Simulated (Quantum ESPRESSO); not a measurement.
# Phonon transport in SiC (F-43m) with pw.x and phono3py, part 2 of 5

Wanted: κ(T) of SiC with its sensitivity to mesh, solver and scattering.

Experimental results on record:
- thermal conductivity 360 W/m/K near room temperature (given in “Combining the AFLOW GIBBS and Elastic Libraries to efficiently and robustly screen thermo-mechanical properties of solids”, 2017, arXiv:1611.05714)

Quantum ESPRESSO 7.5; DFT PBE, scalar-relativistic, plane waves, GBRV ultrasoft pseudopotentials.

So far. Step 2 (Probe on a coarse mesh): The start is under 3.0 GPa at this level and looks like an insulator or semiconductor on this mesh.

## Step 3: Relaxation

Phonons are second derivatives about a minimum, so cell and atoms are relaxed first, inside the symmetry of the start.

relax.in

```
 &control
    calculation='vc-relax',
    prefix='x',
    outdir='./tmp',
    pseudo_dir='./pseudo',
    tprnfor=.true.,
    tstress=.true.,
    forc_conv_thr=2.0d-05,
    etot_conv_thr=1.0d-07,
    nstep=40,
 /
 &system
    ibrav=0,
    nat=2,
    ntyp=2,
    ecutwfc=45.0,
    ecutrho=270.0,
    occupations='fixed',
    nbnd=6,
 /
 &electrons
    conv_thr=1.0d-11,
    mixing_beta=0.7,
    electron_maxstep=100,
 /
 &ions
 /
 &cell
    press_conv_thr=0.1,
 /
ATOMIC_SPECIES
 Si     28.0850  Si.upf
 C      12.0110  C.upf
CELL_PARAMETERS angstrom
     0.000000000    2.179000000    2.179000000
     2.179000000    0.000000000    2.179000000
     2.179000000    2.179000000    0.000000000
ATOMIC_POSITIONS crystal
 Si     0.000000000   0.000000000   0.000000000
 C      0.250000000   0.250000000   0.250000000
K_POINTS automatic
 10 10 10 0 0 0
```

The run is started by

```sh
OMP_NUM_THREADS=1 mpirun -n 8 pw.x -nk 8 -in relax.in > relax.out
```

What it wrote:

```text
[banner, memory and clock lines left out]
Program PWSCF v.7.5

     Message from routine setup:
     using ibrav=0 with symmetry is DISCOURAGED, use correct ibrav instead

     G-vector sticks info

     bravais-lattice index     =            0
     lattice parameter (alat)  =       5.8233  a.u.
     unit-cell volume          =     139.6363 (a.u.)^3
     number of atoms/cell      =            2
     number of atomic types    =            2
     number of electrons       =         8.00
     number of Kohn-Sham states=            6
     kinetic-energy cutoff     =      45.0000  Ry
     charge density cutoff     =     270.0000  Ry
     scf convergence threshold =      1.0E-11
     mixing beta               =       0.7000
     number of iterations used =            8  plain     mixing
     energy convergence thresh.=      1.0E-07
     force convergence thresh. =      2.0E-05
     press convergence thresh. =      1.0E-01
     Exchange-correlation= SLA  PW   PBE  PBE
                           (   1   4   3   4   0   0   0)
     nstep                     =           40

     celldm(1)=   5.823326  celldm(2)=   0.000000  celldm(3)=   0.000000
     celldm(4)=   0.000000  celldm(5)=   0.000000  celldm(6)=   0.000000

     crystal axes: (cart. coord. in units of alat)
               a(1) = (   0.000000   0.707107   0.707107 )
               a(2) = (   0.707107   0.000000   0.707107 )
               a(3) = (   0.707107   0.707107   0.000000 )

     reciprocal axes: (cart. coord. in units 2 pi/alat)
               b(1) = ( -0.707107  0.707107  0.707107 )
               b(2) = (  0.707107 -0.707107  0.707107 )
               b(3) = (  0.707107  0.707107 -0.707107 )

     PseudoPot. # 1 for Si read from file:
     ./pseudo/Si.upf
     Pseudo is Ultrasoft + core correction, Zval =  4.0
     Using radial grid of  899 points,  6 beta functions with:
                l(1) =   0
                l(2) =   0
                l(3) =   1
                l(4) =   1
                l(5) =   2
                l(6) =   2
     Q(r) pseudized with  8 coefficients,  rinner =    0.900   0.900   0.900
                                                       0.900   0.900

     PseudoPot. # 2 for C  read from file:
     ./pseudo/C.upf
     Pseudo is Ultrasoft + core correction, Zval =  4.0
     Using radial grid of  721 points,  4 beta functions with:
                l(1) =   0
                l(2) =   0
                l(3) =   1
                l(4) =   1
     Q(r) pseudized with  8 coefficients,  rinner =    1.100   1.100   1.100

     atomic species   valence    mass     pseudopotential
     Si                4.00    28.08500     Si( 1.00)
     C                 4.00    12.01100     C ( 1.00)

     24 Sym. Ops. (no inversion) found

   Cartesian axes

     site n.     atom                  positions (alat units)
         1        Si     tau(   1) = (   0.0000000   0.0000000   0.0000000  )
         2        C      tau(   2) = (   0.3535534   0.3535534   0.3535534  )

     number of k points=    47
                       cart. coord. in units 2pi/alat
        k(    1) = (   0.0000000   0.0000000   0.0000000), wk =   0.0020000
        k(    2) = (   0.0707107   0.0707107  -0.0707107), wk =   0.0160000
        k(    3) = (   0.1414214   0.1414214  -0.1414214), wk =   0.0160000
        k(    4) = (   0.2121320   0.2121320  -0.2121320), wk =   0.0160000
        k(    5) = (   0.2828427   0.2828427  -0.2828427), wk =   0.0160000
        k(    6) = (  -0.3535534  -0.3535534   0.3535534), wk =   0.0080000
        k(    7) = (   0.1414214  -0.0000000   0.0000000), wk =   0.0120000
        k(    8) = (   0.2121320   0.0707107  -0.0707107), wk =   0.0480000
        k(    9) = (   0.2828427   0.1414214  -0.1414214), wk =   0.0480000
        k(   10) = (   0.3535534   0.2121320  -0.2121320), wk =   0.0480000
        k(   11) = (  -0.2828427  -0.4242641   0.4242641), wk =   0.0480000
        k(   12) = (  -0.2121320  -0.3535534   0.3535534), wk =   0.0480000
        k(   13) = (  -0.1414214  -0.2828427   0.2828427), wk =   0.0480000
        k(   14) = (  -0.0707107  -0.2121320   0.2121320), wk =   0.0480000
        k(   15) = (   0.0000000  -0.1414214   0.1414214), wk =   0.0240000
        k(   16) = (   0.2828427  -0.0000000   0.0000000), wk =   0.0120000
[...]
Dense  grid:    10417 G-vectors     FFT dimensions: (  32,  32,  32)

     Smooth grid:     5769 G-vectors     FFT dimensions: (  25,  25,  25)

     Initial potential from superposition of free atoms

     starting charge       7.9993, renormalised to       8.0000
     Starting wfcs are    8 randomized atomic wfcs

     per-process dynamical memory:    17.7 Mb

     Self-consistent Calculation

     iteration #  1     ecut=    45.00 Ry     beta= 0.70
     Davidson diagonalization with overlap
     ethr =  1.00E-02,  avg # of iterations =  3.1

     total energy              =     -20.96426214 Ry
     estimated scf accuracy    <       0.43322860 Ry

     iteration #  2     ecut=    45.00 Ry     beta= 0.70
     Davidson diagonalization with overlap
     ethr =  5.42E-03,  avg # of iterations =  2.0

     total energy              =     -21.09561344 Ry
     estimated scf accuracy    <       0.14494288 Ry

     iteration #  3     ecut=    45.00 Ry     beta= 0.70
     Davidson diagonalization with overlap
     ethr =  1.81E-03,  avg # of iterations =  1.7

     total energy              =     -21.11608407 Ry
     estimated scf accuracy    <       0.00214520 Ry

     iteration #  4     ecut=    45.00 Ry     beta= 0.70
     Davidson diagonalization with overlap
     ethr =  2.68E-05,  avg # of iterations =  4.4

     total energy              =     -21.11695610 Ry
     estimated scf accuracy    <       0.00111708 Ry

     iteration #  5     ecut=    45.00 Ry     beta= 0.70
     Davidson diagonalization with overlap
     ethr =  1.40E-05,  avg # of iterations =  2.1

     total energy              =     -21.11723910 Ry
     estimated scf accuracy    <       0.00004523 Ry

     iteration #  6     ecut=    45.00 Ry     beta= 0.70
     Davidson diagonalization with overlap
     ethr =  5.65E-07,  avg # of iterations =  2.8

     total energy              =     -21.11724539 Ry
     estimated scf accuracy    <       0.00000238 Ry

     iteration #  7     ecut=    45.00 Ry     beta= 0.70
     Davidson diagonalization with overlap
     ethr =  2.97E-08,  avg # of iterations =  3.3

     total energy              =     -21.11724694 Ry
     estimated scf accuracy    <       0.00000061 Ry

     iteration #  8     ecut=    45.00 Ry     beta= 0.70
     Davidson diagonalization with overlap
[...]
Pseudo is Ultrasoft + core correction, Zval =  4.0
     Using radial grid of  899 points,  6 beta functions with:
                l(1) =   0
                l(2) =   0
                l(3) =   1
                l(4) =   1
                l(5) =   2
                l(6) =   2
     Q(r) pseudized with  8 coefficients,  rinner =    0.900   0.900   0.900
                                                       0.900   0.900

     PseudoPot. # 2 for C  read from file:
     ./pseudo/C.upf
     Pseudo is Ultrasoft + core correction, Zval =  4.0
     Using radial grid of  721 points,  4 beta functions with:
                l(1) =   0
                l(2) =   0
                l(3) =   1
                l(4) =   1
     Q(r) pseudized with  8 coefficients,  rinner =    1.100   1.100   1.100

     atomic species   valence    mass     pseudopotential
     Si                4.00    28.08500     Si( 1.00)
     C                 4.00    12.01100     C ( 1.00)

     24 Sym. Ops. (no inversion) found

   Cartesian axes

     site n.     atom                  positions (alat units)
         1        Si     tau(   1) = (   0.0000000   0.0000000  -0.0000000  )
         2        C      tau(   2) = (   0.3551823   0.3551823   0.3551823  )

     number of k points=    47
                       cart. coord. in units 2pi/alat
[...]
k(   40) = (   0.0000000  -0.2815456   0.4223184), wk =   0.0480000
        k(   41) = (  -0.1407728  -0.5630912   0.7038639), wk =   0.0480000
        k(   42) = (  -0.0703864  -0.4927048   0.6334776), wk =   0.0960000
        k(   43) = (  -0.0000000  -0.4223184   0.5630912), wk =   0.0480000
        k(   44) = (  -0.7038639   0.1407728   0.0000000), wk =   0.0240000
        k(   45) = (  -0.1407728  -0.4223184   0.7038639), wk =   0.0480000
        k(   46) = (  -0.0703864  -0.3519320   0.6334776), wk =   0.0480000
        k(   47) = (  -0.7038639   0.2815456   0.0000000), wk =   0.0240000

     Dense  grid:    10777 G-vectors     FFT dimensions: (  32,  32,  32)

     Smooth grid:     5817 G-vectors     FFT dimensions: (  25,  25,  25)

     Initial potential from superposition of free atoms

     starting charge       7.9993, renormalised to       8.0000
     Starting wfcs are    8 randomized atomic wfcs

     per-process dynamical memory:    23.2 Mb

     Self-consistent Calculation

[...]
c_bands:  1 eigenvalues not converged
     c_bands:  1 eigenvalues not converged
[...]
total energy              =     -21.11745696 Ry
[...]
iteration #  6     ecut=    45.00 Ry     beta= 0.70
     Davidson diagonalization with overlap
     ethr =  7.60E-08,  avg # of iterations =  3.6

     total energy              =     -21.11745812 Ry
     estimated scf accuracy    <       0.00000526 Ry

     iteration #  7     ecut=    45.00 Ry     beta= 0.70
     Davidson diagonalization with overlap
     ethr =  6.57E-08,  avg # of iterations =  2.0

     total energy              =     -21.11745947 Ry
     estimated scf accuracy    <       0.00000023 Ry

     iteration #  8     ecut=    45.00 Ry     beta= 0.70
     Davidson diagonalization with overlap
     ethr =  2.90E-09,  avg # of iterations =  1.7

     total energy              =     -21.11745949 Ry
     estimated scf accuracy    <       0.00000001 Ry

     iteration #  9     ecut=    45.00 Ry     beta= 0.70
     Davidson diagonalization with overlap
     ethr =  1.30E-10,  avg # of iterations =  2.8

     total energy              =     -21.11745950 Ry
     estimated scf accuracy    <          1.5E-11 Ry

     iteration # 10     ecut=    45.00 Ry     beta= 0.70
     Davidson diagonalization with overlap
     ethr =  1.88E-13,  avg # of iterations =  5.7

     total energy              =     -21.11745950 Ry
     estimated scf accuracy    <          5.4E-12 Ry

     iteration # 11     ecut=    45.00 Ry     beta= 0.70
     Davidson diagonalization with overlap
     ethr =  1.00E-13,  avg # of iterations =  1.1

     total energy              =     -21.11745950 Ry
     estimated scf accuracy    <          1.6E-12 Ry

     iteration # 12     ecut=    45.00 Ry     beta= 0.70
     Davidson diagonalization with overlap
     ethr =  1.00E-13,  avg # of iterations =  1.4

     total energy              =     -21.11745950 Ry
     estimated scf accuracy    <          3.4E-13 Ry

     iteration # 13     ecut=    45.00 Ry     beta= 0.70
     Davidson diagonalization with overlap
     ethr =  1.00E-13,  avg # of iterations =  1.0

     End of self-consistent calculation

          k = 0.0000 0.0000 0.0000 (   725 PWs)   bands (ev):

[...]
k = 0.0000-0.1408 0.1408 (   715 PWs)   bands (ev):

[...]
k = 0.2815 0.0000-0.0000 (   721 PWs)   bands (ev):

[...]
k = 0.3519 0.0704-0.0704 (   722 PWs)   bands (ev):

[...]
k = 0.4223 0.1408-0.1408 (   718 PWs)   bands (ev):

[...]
k = 0.0000-0.2815 0.2815 (   728 PWs)   bands (ev):

[...]
k = 0.4223 0.0000-0.0000 (   721 PWs)   bands (ev):

[...]
k = 0.4927 0.0704-0.0704 (   718 PWs)   bands (ev):

[...]
k = 0.5631 0.0000-0.0000 (   717 PWs)   bands (ev):

[...]
k =-0.7039 0.0000 0.0000 (   740 PWs)   bands (ev):

[...]
k = 0.2815 0.1408 0.0000 (   723 PWs)   bands (ev):

[...]
k = 0.3519 0.2112-0.0704 (   722 PWs)   bands (ev):

[...]
k = 0.4223 0.1408-0.0000 (   722 PWs)   bands (ev):

[...]
k =-0.2112-0.4927 0.6335 (   722 PWs)   bands (ev):

[...]
k =-0.1408-0.4223 0.5631 (   725 PWs)   bands (ev):

[...]
k =-0.0704-0.3519 0.4927 (   718 PWs)   bands (ev):

[...]
k = 0.0000-0.2815 0.4223 (   716 PWs)   bands (ev):

[...]
k =-0.1408-0.5631 0.7039 (   727 PWs)   bands (ev):

[...]
k =-0.0704-0.4927 0.6335 (   721 PWs)   bands (ev):

[...]
k =-0.0000-0.4223 0.5631 (   719 PWs)   bands (ev):

    -1.1538   2.2359   3.7780   6.3047  13.5407  17.8437

          k =-0.7039 0.1408 0.0000 (   724 PWs)   bands (ev):

    -0.9722   1.7318   5.5124   5.5212  11.8221  14.6789

          k =-0.1408-0.4223 0.7039 (   718 PWs)   bands (ev):

    -1.5891   2.5714   4.4940   5.8596  14.1883  17.4591

          k =-0.0704-0.3519 0.6335 (   724 PWs)   bands (ev):

    -1.0765   2.2262   4.1781   5.4794  14.4201  17.6720

          k =-0.7039 0.2815 0.0000 (   724 PWs)   bands (ev):

    -0.8438   2.1768   4.5483   4.7648  13.9577  17.2507

     highest occupied, lowest unoccupied level (ev):     9.2855   10.6673

!    total energy              =     -21.11745950 Ry
     estimated scf accuracy    <          2.6E-14 Ry

     The total energy is the sum of the following terms:
     one-electron contribution =       5.47281252 Ry
     hartree contribution      =       2.34478859 Ry
     xc contribution           =      -8.09983065 Ry
     ewald contribution        =     -20.83522996 Ry

     convergence has been achieved in  13 iterations

     Forces acting on atoms (cartesian axes, Ry/au):

     atom    1 type  1   force =     0.00000000    0.00000000   -0.00000000
     atom    2 type  2   force =    -0.00000000   -0.00000000    0.00000000

     Total force =     0.000000     Total SCF correction =     0.000000

     Computing stress (Cartesian axis) and pressure

          total   stress  (Ry/bohr**3)                   (kbar)     P=        0.07
   0.00000045   0.00000000  -0.00000000            0.07        0.00       -0.00
  -0.00000000   0.00000045  -0.00000000           -0.00        0.07       -0.00
  -0.00000000  -0.00000000   0.00000045           -0.00       -0.00        0.07

     XML data file, charge density, pseudopotentials, collected wavefunctions
```

Run time: 4.1 s. Hardware: 8 MPI ranks of Arm Neoverse V2, shared host; 32 s of CPU time.

Step by step:

```
step  energy less that of the first step (eV)  largest force (eV/Å)  volume (Å³)
   1                                   0.0000                0.0000        20.69
   2                                  -0.0026                0.0000        21.01
   3                                  -0.0027                0.0000        20.98
   4                                  -0.0027                0.0000        20.98
   5                                  -0.0029                0.0000        20.98
```

```
conventional cell, symmetrised  before  after  change
                         a (Å)   4.358  4.378  +0.5 %
                         b (Å)   4.358  4.378  +0.5 %
                         c (Å)   4.358  4.378  +0.5 %
              volume (Å³/atom)   10.35  10.49  +1.4 %
```

The relaxed structure:

```
Si C
1.0
     0.00000    2.18904    2.18904
     2.18904    0.00000    2.18904
     2.18904    2.18904    0.00000
Si C
1 1
Direct
  0.00000 0.00000 0.00000
  0.25000 0.25000 0.25000
```

This step gave:

```yaml
volume_per_atom: 10.49 Å³
pressure: 0.007000 GPa
gap_on_the_k_mesh: 1.382 eV
```

After the last step pw.x solved the final cell once more on a basis chosen for it, which moves the energy without moving the atoms.

(Part 2 of 5 ends here.)

[Logs are printed without paths, hosts, clocks, repeated set-up lines and the standing remarks that a program may print on its own settings, such as how far it seeks lower states.]

[Hosts, paths, dates, database ids (printed as entryN), source tags and the programs' standing remarks are cut or masked in the printed files.]

[A step with changed settings may run another functional than the one named; its input shows which.]

[Of the runs on displaced cells, only some may be shown.]
